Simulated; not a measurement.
# SnO2 (P4_2/mnm): Nb_Sn, q = +1, part 2 of 2

Wanted: the geometry of Nb_Sn at charge +1 in SnO2 (P4_2/mnm), and the states that it brings. We take a cell of 72 host atoms with 1 Sn taken out and 1 Nb put in.

Plane-wave PAW DFT, r2SCAN; relaxation and single points of a defect supercell at fixed charge in a uniform background.

So far: Starting point; Geometry, r2SCAN.

**3. Single point on the relaxed structure**

Level of this step: plane-wave PAW DFT, r2SCAN; single point of a charged defect supercell on the structure relaxed with r2SCAN; PAW set soft_1.

Defect states can disperse in a cell of this size, so the energy is taken again at a 2×2×2 shifted mesh, on the relaxed structure. This run also reports how far each state near the gap is spread.

The sampling is now a 2×2×2 shifted mesh.

File qp1.point/input.yaml:

```yaml
crystal:
  checkpoint: "../qp1.relax.run"
  host: checkpoint
total_charge: 1
basis:
  ecutwfc: 500
  xc_grid: 2
hamiltonian:
  xc: r2scan
  pseudopotentials: { kind: paw, paw: { folder: soft_1 } }
kpoints:
  mp_grid: { grid: [2, 2, 2], shift: [0.5, 0.5, 0.5] }
scf:
  occupations: { method: fermi_dirac, width: 0.01 }
  max_iter: 100
output:
  forces: true
  eigenvalues: true
  charged_corrections:
    epsilon: [4.6, 4.6, 4.91]
    static_epsilon: [13.48, 13.48, 10.42]
    defect_position: [0.5, 0.5, 0.666667]
  eigenstates: { localisation: true }
  populations: true
  band_densities: [{ bands: [v1, v1] }, { bands: [c1, c1] }]
  write_density: true
  write_potential: true
  volumetric_format: npy
checkpoint:
  read: "../qp1.relax.run"
  write: "../qp1.point.run"
  compress: false
  write_wavefunctions: false
  write_every: 100000
```

Command:

```sh
dft run input.yaml --threads 4 --pin off --max-ram 15073MiB --backend cpu --events-out ev --progress --plain --runs-dir out
```

Numbers of over 12 decimals in the logs are rounded to 6 here.

Log:

```text
[...]
crystal.checkpoint: the structure is that of <dir>, a `relax` run, at its step 6: its result, under r2scan at a charge of 1 e; 72 atoms read, 0 with a starting moment; crystal.structure_sha256 for this input is
[...]
Crystal: 72 atoms, lattice volume = 869.415 Å³
Basis set: ecut = 500 eV, 22119 PW (Γ), exchange–correlation on 144×144×144 points (8 copies of the dense FFT grid, shifted against one another)
Bands: 383, of which v1, the nominal top of the filled ones, is band 311 counted from 1 (310 counted from 0)
Symmetry: 1 space group operations
[...]
k-points: 4 of 8 (time reversal used)
[...]
SCF iter   5: F=-170769.871874 eV  HF=-170769.871874 eV  |F-HF|=4.95e-9  |Δ(HF+E_count)|=   3.55e-8  Δρ=2.79e-6  dr2=4.65e-8  dr2_τ=5.18e-9  ethr=1.61e-11  ⟨swp⟩=13.2  Hψ=10668  notcnv=0
SCF 1 converged in 5 iterations: F = -170769.871874 eV  dr2 = 4.65e-8
[...]
SCF converged after 5 iterations
Free energy (F): -170769.871874 eV
[...]
Internal energy: -170769.871874 eV  (E = F + TS)
E sigma→0 (E₀):  -170769.871874 eV
Fermi energy:    10.239513 eV
[...]
--- Forces (eV/Å), atoms counted from 1 ---
  atom   1  Sn     0.00304823     0.00297055    -0.00367689
  atom   2  Sn     0.00209809     0.00114446     0.00441079
  [... 15 atoms left out ...]
  atom  18  O     -0.00432885    -0.00319137    -0.00013657
  [... 9 atoms left out ...]
  atom  28  O     -0.00913096    -0.00215562    -0.00109407
  [... 5 atoms left out ...]
  atom  34  O      0.00227642     0.00877594     0.00100150
  atom  35  O      0.00213959     0.00351155    -0.00030533
  [... 9 atoms left out ...]
  atom  45  O     -0.00302015    -0.00785032     0.00159929
  [... 5 atoms left out ...]
  atom  51  O      0.00811107     0.00295594    -0.00126960
  [... 4 atoms left out ...]
  atom  56  Sn    -0.00173305    -0.00116828    -0.00144852
  [... 5 atoms left out ...]
  atom  62  Sn     0.00137888     0.00228215     0.00155450
  [... 5 atoms left out ...]
  atom  68  Nb     0.00134068    -0.00190666     0.00027682
  [... 2 atoms left out ...]
  atom  71  O      0.00366752     0.00441854    -0.00054673
  [... 1 atom left out ...]
  max |Σ_I F_I| component: 5.32e-4 eV/Å
[...]
F Makov-Payne    = n/a  (the rows are of the electrons' constant alone; dft place-levels tells what screens the charge)
[...]
--- Band table (eV) ---
[...]
[... further k-points left out ...]
--- Löwdin populations: 72 sites ---
  site symbol       q [e]
     0     Sn     12.1348
     1     Sn     12.1316
  [... 15 atoms left out ...]
    17      O      6.7713
  [... 9 atoms left out ...]
    27      O      6.7622
  [... 5 atoms left out ...]
    33      O      6.7622
    34      O      6.8584
  [... 9 atoms left out ...]
    44      O      6.7625
  [... 5 atoms left out ...]
    50      O      6.7625
  [... 4 atoms left out ...]
    55     Sn     12.1277
  [... 5 atoms left out ...]
    61     Sn     12.1277
  [... 5 atoms left out ...]
    67     Nb     11.2269
  [... 2 atoms left out ...]
    70      O      6.7713
  [... 1 atom left out ...]
  spilling = 0.004973 (of n_electrons = 622.000000)
--- Band densities, each state counted as filled ---
  window                                       electrons  max residual (eV)  cut levels
  bands: [v1, v1]                               2.000000            9.9e-10           0
  bands: [c1, c1]                               2.000000             1.5e-4           0
```

Wall time 2.6 min (4 threads of Arm Neoverse V2, shared host); peak memory 7.2 GiB.

Under r2SCAN at a 2×2×2 shifted mesh the largest force component on this structure is 0.01 eV/Å.

States next to the filling edge at the first k-point, on the run's own zero (eigenstates.tsv). The participation number counts the atoms that a state is spread over, of 72; bands count from 0.

| spin | band | energy (eV) | occupation | participation | largest share on | share |
| --- | --- | --- | --- | --- | --- | --- |
| both | 305 | 8.364 | 2.00 | 35.5 | O54 | 0.04 |
| both | 306 | 8.373 | 2.00 | 31.8 | O17 | 0.06 |
| both | 307 | 8.435 | 2.00 | 31.4 | O5 | 0.06 |
| both | 308 | 8.460 | 2.00 | 32.4 | O24 | 0.05 |
| both | 309 | 8.468 | 2.00 | 44.5 | O63 | 0.03 |
| both | 310 | 8.784 | 2.00 | 46.5 | O9 | 0.03 |
| both | 311 | 11.710 | 0.00 | 2.7 | Nb68 | 0.59 |
| both | 312 | 11.897 | 0.00 | 69.2 | Sn1 | 0.02 |
| both | 313 | 12.517 | 0.00 | 2.9 | Nb68 | 0.58 |
| both | 314 | 12.654 | 0.00 | 2.4 | Nb68 | 0.63 |
| both | 315 | 13.361 | 0.00 | 49.1 | Sn20 | 0.03 |

Under r2SCAN at the first k-point of a 2×2×2 shifted mesh, the highest filled state is spread over 46 of 72 atoms, and the lowest empty one, 2.93 eV above it, is spread over 3 of 72 atoms.

Löwdin populations of the atoms near the centre, and their excess over far atoms of the same element, which can also hold differences between inequivalent host sites (the log counts sites from 0):

| atom | distance from the centre (Å) | electrons | excess |
| --- | --- | --- | --- |
| Nb68 | 0.00 | 11.227 | - |
| O28 | 1.99 | 6.762 | -0.095 |
| O45 | 2.00 | 6.763 | -0.095 |
| O34 | 2.00 | 6.762 | -0.095 |
| O51 | 2.00 | 6.762 | -0.095 |
| O18 | 2.01 | 6.771 | -0.086 |
| O71 | 2.01 | 6.771 | -0.086 |
| Sn62 | 3.21 | 12.128 | -0.006 |

Smooth density of the highest filled band in the ab plane at fractional z = 0.667, through the centre, with atoms of Sn and O and Nb within 0.45 Å of it.

Ten steps, logarithmic in the rise over the least value, from '_' (0.000 Å⁻³) to '@' (0.074 Å⁻³), each cell a mean:
```
______________..::::..__________________..::::..______
____________..--++++--________________..::==++==..____
____________--++%%@@==::..____________..==##@@##::::..
____________::++%%@@@@**--..__________..==**%%@@%%++::
______________....##%%**--..____________....++@@##++::
__..::----..____..==++==::..__..::::..______--++==--..
..::++##**::______..::..____..--++++--______..::....__
..--**@@%%++--..____________..==##%%==--..____________
__::==**@@@@**--____________..--++##%%**--____________
______--####++::________________..++##++::____________
______::----::..__________________::--::..____________
________......______________________....______________
______________........__________________..::::..______
____________..--==++::________________..::==++==..____
____________..==##%%==::..____________..==##@@##::::..
____________..--**%%%%**--____________..--**%%@@%%++::
__________________**##++--..____________....++@@%%++::
__..::----..______------..__..::----::______--++==--..
..::++##**::________..______..==**##==______..::....__
..--**@@%%++==::____________::++%%@@**==--..__________
__::==**@@@@**--____________..--**%%@@%%==..__________
______--####++::________________..++##**==..__________
______..----::..________________..::==--::____________
________......______________________......____________
```
Columns run along a (9.5 Å), rows up along b (9.5 Å). Atoms in or near the plane, at fractional coordinates: Sn at (0.00, 0.00), O at (0.15, 0.15), O at (0.35, 0.35), Sn at (0.00, 0.50), O at (0.15, 0.65), O at (0.35, 0.85), Sn at (0.50, 0.00), O at (0.65, 0.15), O at (0.85, 0.35), Nb at (0.50, 0.50), O at (0.65, 0.65), O at (0.85, 0.85).

Smooth density of the lowest empty band in the ab plane at fractional z = 0.667, through the centre, with atoms of Sn and O and Nb within 0.45 Å of it.

Ten steps, logarithmic in the rise over the least value, from '0' (-0.01 Å⁻³) to '9' (0.80 Å⁻³), each cell a mean:
```
111111111111111111111111111
111111111111111111111111111
111111111111111111111111111
111111112211111111111111111
111111111111111111111111111
111111111111111111111111111
111111111111111111111111111
111121111122221111111111111
111111111234542111111111111
111111111357873111111111111
111111112368984011111111111
111111111357877553211111111
111111111222479975211111111
111111111111059975211111111
111111111111146653211111111
111111111111123332111111111
111111111111112211111111111
111111111111111111111111111
111111111111111111111111111
111111111111111111211111111
111111111111111111211111111
111111111111111111111111111
111111111111111111111111111
111111111111111111111111111
```
Columns run along a (9.5 Å), rows up along b (9.5 Å). Atoms in or near the plane, at fractional coordinates: Sn at (0.00, 0.00), O at (0.15, 0.15), O at (0.35, 0.35), Sn at (0.00, 0.50), O at (0.15, 0.65), O at (0.35, 0.85), Sn at (0.50, 0.00), O at (0.65, 0.15), O at (0.85, 0.35), Nb at (0.50, 0.50), O at (0.65, 0.65), O at (0.85, 0.85).

Electrostatic potential energy in the ab plane at fractional z = 0.667, through the centre, with atoms of Sn and O and Nb within 0.45 Å of it. With pseudopotentials it is smooth inside the atoms' cores, unlike the true potential.

Values in eV, 13 rows by 16 columns, each cell a mean:
```
 -5  -9  11  15  16  11  -1 -10  -5  -9  11  15  16  11  -1 -10
  3   9  13  14   5 -25 -13   5   3  10  13  14   5 -24 -12   5
 15  15  13  11   6 -15  -1  15  15  15  13  12   5 -15  -1  15
 16  11  -5   3  11  13  15  15  15  11  -4   5  11  13  15  15
  9  -3 -29 -10  13  13  12   9   8  -5 -30  -9  13  13  12   9
 -9  -5   3  12  15  13   2 -23 -26  -8   1  12  15  13   3 -11
 10 -13  10  15  16  12  -7 -34 -34 -20   9  15  16  13  -5  -1
-10   1  12  15  12  -7  -6 -12 -17   0  12  15  13  -5  -3  -8
 12  13  13  13   4 -28 -17  12  11  13  13  13   2 -29 -15  13
 16  15  11  10  10   6  12  16  16  15  12  10  10   4  11  16
 14   3 -26  -9  12  13  14  14  14   3 -25  -8  12  13  14  14
 -5  -1 -16   1  15  14   9  -2  -5  -1 -16   1  15  13   9  -2
  4 -12  10  15  16  13  -4  -5   4 -12  10  15  16  13  -4  -5
```
Columns run along a (9.5 Å; values clipped at the 3rd and 97th percentile), rows up along b (9.5 Å). Atoms in or near the plane, at fractional coordinates: Sn at (0.00, 0.00), O at (0.15, 0.15), O at (0.35, 0.35), Sn at (0.00, 0.50), O at (0.15, 0.65), O at (0.35, 0.85), Sn at (0.50, 0.00), O at (0.65, 0.15), O at (0.85, 0.35), Nb at (0.50, 0.50), O at (0.65, 0.65), O at (0.85, 0.85).

From the caveats of place-levels on the r2SCAN run of this state at a 2×2×2 shifted mesh, each cut to its opening words:

- charge +1: it parts from the run at its places by a charge that spreads by about 2.7 Å along one vector (1.7 Å or more is wide), by its potential at epsilon [4.6, 4.6, [...]

**4. What came out**

* charge: +1
* total moment: none, the run has no spin polarisation
* energy gained in the first finished relaxation of this state as set up: 2.10 eV, from the randomly displaced start
* largest displacement from the ideal sites: 0.07 Å
* neighbours of Nb68: O 2.00, O 2.00, O 2.00, O 2.00, O 2.01, O 2.01 Å
* move of Nb68 off its site: 0.00 Å
* highest filled state at the first k-point: spread over 46 of 72 atoms
* lowest empty state at the first k-point: 2.93 eV above it, spread over 3 of 72 atoms

In words: At charge +1 the cell relaxes by 2.10 eV from its start (a figure that depends in part on that start) in its first finished relaxation; after the last one (r2SCAN) atoms stand up to 0.07 Å from the ideal sites; at the first k-point the highest filled state is spread over 46 of 72 atoms and the lowest empty one lies 2.93 eV above it. place-levels (r2SCAN) holds charge +1 at 0 μB, and puts (+1/0) at 1.82 eV (with band filling) (no change of the lowest state) above the valence top, with a gap of 1.80 eV. The energy fell by 2.099 eV from the randomly displaced start; against the sites as typed, O34 ends farthest off, by 0.07 Å, once the mean shift is taken out. Against a neutral run at the same places, place-levels reads the difference in charge as wide (2.68 Å where it is widest against the cell, wide from 1.66 Å); the carrier so read can be that of either run. Limits: r2SCAN makes the gap too small and tends to spread out bound carriers; spin–orbit coupling, which can matter with heavy atoms, is left out.

[Logs are printed without paths, hosts, clocks, repeated set-up lines and the standing remarks that a program may print on its own settings, such as how far it seeks lower states.]

[Hosts, paths, dates, database ids (printed as entryN), source tags and the programs' standing remarks are cut or masked in the printed files.]

[A defect's name tells the site on which it was built; relaxed atoms can leave that site.]

[For some hosts the program warned that the k-mesh of the response run may be too coarse for force constants and the static dielectric constant; such warnings are not shown here.]
